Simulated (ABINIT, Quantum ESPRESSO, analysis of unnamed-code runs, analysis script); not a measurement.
# MgH2 (P4_2/mnm):H_i, transition levels from a 72-atom cell (Quantum ESPRESSO)

At which Fermi levels does H_i in MgH2 (P4_2/mnm) change its charge? Model: a cell of 72 host atoms with 1 H put in.

Program: Quantum ESPRESSO 7.5. Level of theory: Quantum ESPRESSO plane-wave DFT, PBEsol, GBRV 1.5 PBEsol potentials. Results are calculated unless marked as measured.

### Step 1. The structure

The cell holds 73 atoms: 24 Mg and 49 H. Cell: a = 8.950 Å, b = 8.950 Å, c = 9.023 Å, α = 90.0°, β = 90.0°, γ = 90.0°. It derives from MgH2 (space group P4_2/mnm). Nearest the centre at fractional (0.250, 0.000, 0.750): H73 at 0.00 Å, H36 at 1.79 Å, H16 at 1.79 Å, H17 at 1.79 Å, H33 at 1.79 Å, Mg31 at 2.36 Å, Mg14 at 2.36 Å, Mg13 at 2.36 Å.

Structure file:

```
CELL_PARAMETERS angstrom
8.95034 0.00000 0.00000
0.00000 8.95034 0.00000
0.00000 0.00000 9.02282
ATOMIC_POSITIONS crystal
Mg 0.25000 0.25000 0.16667
Mg 0.00000 0.00000 0.00000
H 0.34778 0.34778 0.00000
H 0.40222 0.09778 0.16667
H 0.15222 0.15222 0.00000
H 0.09778 0.40222 0.16667
Mg 0.25000 0.25000 0.50000
Mg 0.00000 0.00000 0.33333
H 0.34778 0.34778 0.33333
H 0.40222 0.09778 0.50000
H 0.15222 0.15222 0.33333
H 0.09778 0.40222 0.50000
Mg 0.25000 0.25000 0.83333
Mg 0.00000 0.00000 0.66667
H 0.34778 0.34778 0.66667
H 0.40222 0.09778 0.83333
H 0.15222 0.15222 0.66667
H 0.09778 0.40222 0.83333
Mg 0.25000 0.75000 0.16667
Mg 0.00000 0.50000 0.00000
H 0.34778 0.84778 0.00000
H 0.40222 0.59778 0.16667
H 0.15222 0.65222 0.00000
H 0.09778 0.90222 0.16667
Mg 0.25000 0.75000 0.50000
Mg 0.00000 0.50000 0.33333
H 0.34778 0.84778 0.33333
H 0.40222 0.59778 0.50000
H 0.15222 0.65222 0.33333
H 0.09778 0.90222 0.50000
Mg 0.25000 0.75000 0.83333
Mg 0.00000 0.50000 0.66667
H 0.34778 0.84778 0.66667
H 0.40222 0.59778 0.83333
H 0.15222 0.65222 0.66667
H 0.09778 0.90222 0.83333
Mg 0.75000 0.25000 0.16667
Mg 0.50000 0.00000 0.00000
H 0.84778 0.34778 0.00000
H 0.90222 0.09778 0.16667
H 0.65222 0.15222 0.00000
H 0.59778 0.40222 0.16667
Mg 0.75000 0.25000 0.50000
Mg 0.50000 0.00000 0.33333
H 0.84778 0.34778 0.33333
H 0.90222 0.09778 0.50000
H 0.65222 0.15222 0.33333
H 0.59778 0.40222 0.50000
Mg 0.75000 0.25000 0.83333
Mg 0.50000 0.00000 0.66667
H 0.84778 0.34778 0.66667
H 0.90222 0.09778 0.83333
H 0.65222 0.15222 0.66667
H 0.59778 0.40222 0.83333
Mg 0.75000 0.75000 0.16667
Mg 0.50000 0.50000 0.00000
H 0.84778 0.84778 0.00000
H 0.90222 0.59778 0.16667
H 0.65222 0.65222 0.00000
H 0.59778 0.90222 0.16667
Mg 0.75000 0.75000 0.50000
Mg 0.50000 0.50000 0.33333
H 0.84778 0.84778 0.33333
H 0.90222 0.59778 0.50000
H 0.65222 0.65222 0.33333
H 0.59778 0.90222 0.50000
Mg 0.75000 0.75000 0.83333
Mg 0.50000 0.50000 0.66667
H 0.84778 0.84778 0.66667
H 0.90222 0.59778 0.83333
H 0.65222 0.65222 0.66667
H 0.59778 0.90222 0.83333
H 0.25000 0.00000 0.75000
```

Screening for the image-charge correction: ε∞ = (4.17, 4.17, 4.22) along x, y and z, ε0 = (12.03, 12.03, 8.56) along x, y and z, from a response run on this crystal (DFPT, PBEsol, ph.x of Quantum ESPRESSO) at that run's own cell.

The cell's shortest repeat is 9.0 Å.

### Step 2. Quantum ESPRESSO: the charge states

Each charge needs its own total energy at its own relaxed structure. The first state starts from small random displacements of the atoms near the defect, and the others from the structure of a charge already relaxed. A uniform background keeps charged cells neutral.

Method: Quantum ESPRESSO plane-wave DFT, PBEsol, GBRV 1.5 PBEsol potentials. One state in full; the table below says how the others differ.

The input, pw.in:

```
&CONTROL
  calculation = 'relax'
  prefix = 'pwscf'
  outdir = './tmp'
  pseudo_dir = './pseudo'
  tprnfor = .true.
  disk_io = 'low'
  nstep = 70
  forc_conv_thr = 0.00078
  etot_conv_thr = 0.0001
/
&SYSTEM
  ibrav = 0
  nat = 73
  ntyp = 2
  ecutwfc = 40
  ecutrho = 324
  nbnd = 149
  occupations = 'fixed'
  tot_charge = -1
  nosym = .true.
/
&ELECTRONS
  conv_thr = 7d-08
  electron_maxstep = 100
  mixing_beta = 0.5
/
&IONS
  ion_dynamics = 'bfgs'
/
ATOMIC_SPECIES
Mg    24.3050 mg_pbesol_v1.4.uspp.F.UPF
H      1.0080 h_pbesol_v1.4.uspp.F.UPF
CELL_PARAMETERS angstrom
   8.9503421992    0.0000000000    0.0000000000
   0.0000000000    8.9503421992    0.0000000000
   0.0000000000    0.0000000000    9.0228203409
ATOMIC_POSITIONS crystal
Mg     0.2500000000    0.2500000000    0.1666666667
Mg     0.0000941593    0.0031336973   -0.0045865696
[... 2 atom lines left out ...]
H      0.1479017935    0.1489441119    0.0013385848
[... 4 atom lines left out ...]
H      0.3989950137    0.0986856450    0.4955657438
[... 2 atom lines left out ...]
Mg     0.2462279618    0.2539633079    0.8322147637
Mg    -0.0030617576    0.0018419548    0.6709264088
[... 1 atom line left out ...]
H      0.4046562115    0.1010018201    0.8371612875
H      0.1544950481    0.1482305605    0.6698214147
[... 3 atom lines left out ...]
H      0.3484507612    0.8508181249    0.0046020689
[... 9 atom lines left out ...]
Mg     0.2554542729    0.7510245427    0.8326990592
[... 1 atom line left out ...]
H      0.3453101600    0.8495048803    0.6619998724
[... 2 atom lines left out ...]
H      0.0994297970    0.9001337225    0.8382060177
[... 13 atom lines left out ...]
Mg     0.4946168433   -0.0014578499    0.6663468848
[... 22 atom lines left out ...]
H      0.2520295812   -0.0051909932    0.7503738227
K_POINTS crystal
1
0.25 0.25 0.25 1.0
```

The input, pp_potential.in:

```
&INPUTPP
  prefix = 'pwscf'
  outdir = './tmp'
  filplot = 'potential.dat'
  plot_num = 11
/
&PLOT
  nfile = 1
  filepp(1) = 'potential.dat'
  iflag = 3
  output_format = 6
  fileout = 'potential.cube'
/
```

The run is started by

```sh
> OMP_NUM_THREADS=1 mpirun -n 8 pw.x -in pw.in > pw.out
> OMP_NUM_THREADS=1 mpirun -n 8 pp.x -in pp_potential.in > pp_potential.out
```

Output:

```text
[shortened: banners, details of potentials and solvers, and blank lines are left out]
     bravais-lattice index     =            0
     lattice parameter (alat)  =      16.9137  a.u.
     unit-cell volume          =    4877.7349 (a.u.)^3
     number of atoms/cell      =           73
     number of atomic types    =            2
     number of electrons       =       290.00
     number of Kohn-Sham states=          149
     kinetic-energy cutoff     =      40.0000  Ry
     charge density cutoff     =     324.0000  Ry
     scf convergence threshold =      7.0E-08
     mixing beta               =       0.5000
     number of iterations used =            8  plain     mixing
     energy convergence thresh.=      1.0E-04
     force convergence thresh. =      7.8E-04
     Exchange-correlation= SLA  PW   PSX  PSC
                           (   1   4  10   8   0   0   0)
     nstep                     =           70
     crystal axes: (cart. coord. in units of alat)
               a(1) = (   1.000000   0.000000   0.000000 )
               a(2) = (   0.000000   1.000000   0.000000 )
               a(3) = (   0.000000   0.000000   1.008098 )
     PseudoPot. # 1 for Mg read from file:
     mg_pbesol_v1.4.uspp.F.UPF
     Pseudo is Ultrasoft, Zval = 10.0
[...]
PseudoPot. # 2 for H  read from file:
     h_pbesol_v1.4.uspp.F.UPF
     Pseudo is Ultrasoft, Zval =  1.0
     atomic species   valence    mass     pseudopotential
     Mg               10.00    24.30500     Mg( 1.00)
     H                 1.00     1.00800     H ( 1.00)
     No symmetry found
     site n.     atom                  positions (alat units)
[...]
Total force =     0.004292     Total SCF correction =     0.000035
[...]
number of scf cycles    =  27
     number of bfgs steps    =  26
     energy             old  =   -3059.7237199574 Ry
     energy             new  =   -3059.7237744836 Ry
     CASE: energy            _new < energy            _old
     new trust radius        =       0.0050682116 bohr
[...]
ATOMIC_POSITIONS (crystal)
Mg               0.2491733970        0.2491801125        0.1621375744
[...]
Self-consistent Calculation
     iteration #  1     ecut=    40.00 Ry     beta= 0.50
     total energy              =   -3059.72380765 Ry
     estimated scf accuracy    <       0.00001872 Ry
     iteration #  2     ecut=    40.00 Ry     beta= 0.50
[...]
total energy              =   -3059.72380916 Ry
     estimated scf accuracy    <          2.0E-09 Ry
     iteration #  6     ecut=    40.00 Ry     beta= 0.50
[...]
k = 0.2500 0.2500 0.2480 ( 20853 PWs)   bands (ev):
   -71.5633 -71.5525 -71.5434 -71.5410 -71.5361 -71.5339 -71.5338 -71.5281
[...]
highest occupied, lowest unoccupied level (ev):     2.8566    5.5615
!    total energy              =   -3059.72380916 Ry
     estimated scf accuracy    <          1.5E-10 Ry
[...]
convergence has been achieved in   6 iterations
     Forces acting on atoms (cartesian axes, Ry/au):
     atom    1 type  1   force =    -0.00023994    0.00023333   -0.00037961
[...]
Total force =     0.003691     Total SCF correction =     0.000033
[...]
bfgs converged in  28 scf cycles and  27 bfgs steps
[...]
End of BFGS Geometry Optimization
     Final energy             =   -3059.7238091601 Ry
[...]
ATOMIC_POSITIONS (crystal)
Mg               0.2491733970        0.2491801125        0.1621375744
[...]
JOB DONE.
```

Wall time 7.3 min (8 MPI ranks of Arm Neoverse V2, shared host); peak memory 3 GiB; 58 min of CPU time.

The runs, on 8 MPI ranks of Arm Neoverse V2, shared host:

```
charge  moment held (μB)                k-points  occupations    outcome  force calls  largest force component (eV/Å)     time
    −1           no spin  one point at (¼, ¼, ¼)        fixed  converged           28                           0.019  7.3 min
    +1           no spin  one point at (¼, ¼, ¼)        fixed  converged           57                           0.019   15 min
     0                 1  one point at (¼, ¼, ¼)        fixed  converged           25                           0.019   13 min
```

### Step 3. Corrections and levels

A charged cell interacts with its periodic copies and the background. The energy of a point charge, screened by the host's static dielectric constant, removes the leading part. The potential at far atoms (Gaussian weight of 0.7 Å), less the host's and less the model's, gives a shift, which enters times the charge.

The host is the defect-free supercell at the same k-points; band edges come from the unit cell, dense mesh. Chemical potentials: H (H2 molecule) and Mg (hcp), in the same program.

Quantum ESPRESSO, by state, in eV:

```
charge  moment (μB)  energy over the host, electrons at the valence top  point-charge term  shift at far sites  its spread  correction
    −1            0                                             -11.914              0.210               0.081       0.110       0.128
    +1            0                                             -16.936              0.210              -0.023       0.130       0.186
     0            1                                             -13.416              0.000               0.027       0.030       0.000
```

Potentials at atomic sites for charge −1, some of the atoms:

```
atom  distance from the model charge, at the starting site (Å)  potential less the host's (eV)  point-charge model (eV)
Mg31                                                     2.133                           0.074                    0.253
 H36                                                     2.270                           0.162                    0.208
 H10                                                     2.706                           0.035                    0.066
Mg25                                                     3.262                           0.025                    0.011
 H18                                                     3.860                           0.406                    0.013
 H66                                                     3.932                           0.286                   -0.028
 H27                                                     4.143                           0.008                   -0.065
 Mg8                                                     4.338                          -0.035                   -0.072
 H70                                                     4.804                           0.158                   -0.041
  H9                                                     4.973                          -0.102                   -0.090
Mg32                                                     5.008                           0.027                   -0.029
 H48                                                     5.266                           0.192                   -0.079
Mg56                                                     5.442                           0.036                   -0.070
 H58                                                     6.049                          -0.010                   -0.112
Mg37                                                     6.244                          -0.040                   -0.109
```

Levels between the charges obtained, the lowest state of each, in eV from the valence top:

```
 level  corrected  uncorrected
(+1/0)      3.334        3.520
(0/−1)      1.630        1.502
```

Limit set by the element alone; other compounds of these elements are not counted. Chemical potentials from the elements' reference states: H 0.00 eV, Mg -0.66 eV. Formation energy by charge state (H-rich; gap 3.52 eV):

```
charge  at valence top (eV)  at conduction bottom (eV)  correction included (eV)
    +1                -1.16                       2.36                      0.19
     0                 2.18                       2.18                      0.00
    −1                 3.81                       0.28                      0.13
```

| Fermi level (eV) | lowest formation energy (eV) |
| --- | --- |
| 0.00 | -1.16 |
| 0.32 | -0.84 |
| 0.64 | -0.52 |
| 0.96 | -0.20 |
| 1.28 | 0.12 |
| 1.60 | 0.44 |
| 1.92 | 0.76 |
| 2.24 | 1.08 |
| 2.56 | 1.24 |
| 2.88 | 0.92 |
| 3.20 | 0.60 |
| 3.52 | 0.28 |

Limit set by the element alone; other compounds of these elements are not counted. Chemical potentials from the elements' reference states: Mg 0.00 eV, H -0.33 eV. Formation energies (Mg-rich), with the Fermi level at the valence top and at the conduction bottom (gap 3.52 eV):

```
charge  at valence top (eV)  at conduction bottom (eV)  correction included (eV)
    +1                -0.83                       2.69                      0.19
     0                 2.51                       2.51                      0.00
    −1                 4.14                       0.62                      0.13
```

| Fermi level (eV) | lowest formation energy (eV) |
| --- | --- |
| 0.00 | -0.83 |
| 0.32 | -0.51 |
| 0.64 | -0.19 |
| 0.96 | 0.13 |
| 1.28 | 0.45 |
| 1.60 | 0.77 |
| 1.92 | 1.09 |
| 2.24 | 1.41 |
| 2.56 | 1.58 |
| 2.88 | 1.26 |
| 3.20 | 0.94 |
| 3.52 | 0.62 |

### Step 4. Outcome

* gap of the host: 3.52 eV
* level (plus 1/minus 1): 2.48 eV above the valence top
* formation energy at charge plus 1, Fermi level at the valence top, the exchanged atoms from their elements: -1.16 eV
* formation energy at charge 0, Fermi level at the valence top, the exchanged atoms from their elements: 2.18 eV
* formation energy at charge minus 1, Fermi level at the valence top, the exchanged atoms from their elements: 3.81 eV

With Quantum ESPRESSO, H_i has (+1/−1) at 2.48 eV above the valence top, in a gap of 3.52 eV (charges −1 to +1 were run). The largest correction, 0.186 eV at charge +1, is 0.210 eV from the point charge and -0.023 eV from the shift. The step into charge 0 lies higher than the step out of it, so by these energies that charge is never the lowest (negative-U order). (+1/0) stands at 3.33 eV corrected and at 3.49 eV with the shift of the neutral cell alone; the second value is within 0.25 eV of a band edge or past it. The correction assumes a bound carrier. The largest move off an ideal site is 0.2 Å at charge 0 and 1.4 Å at +1; each charge was relaxed from one start, so a lower structure may have been missed. The added atom ends up to 1.4 Å from its starting site, where the model charge stands; other sites weren't tried, so a charge may sit in a place that isn't its lowest. The potential shift scatters over the far sites; times the charge that is up to 0.13 eV, a measure of how far the corrections hold. Under H-rich conditions the lowest formation energy of the charges run is negative for Fermi levels from 0.00 to 1.16 eV. Under Mg-rich conditions the lowest formation energy of the charges run is negative for Fermi levels from 0.00 to 0.83 eV. The elemental reference is the H2 molecule, taken at 0 K, with no correction of the binding and no zero-point energy. What this leaves open: one k-point off the zone centre stands for the whole zone; periodic copies of the defect are only 9.0 Å apart; PBEsol makes the gap too small and tends to spread out bound carriers.

[Logs are printed without paths, hosts, clocks, repeated set-up lines and the standing remarks that a program may print on its own settings, such as how far it seeks lower states.]

[Hosts, paths, dates, database ids (printed as entryN), source tags and the programs' standing remarks are cut or masked in the printed files.]

[Where a table of states has a column of steps, it counts the stored structures, which are thinned; the runs took as many ionic steps or more.]

[For some hosts the program warned that the k-mesh of the response run may be too coarse for force constants and the static dielectric constant; such warnings are not shown here.]
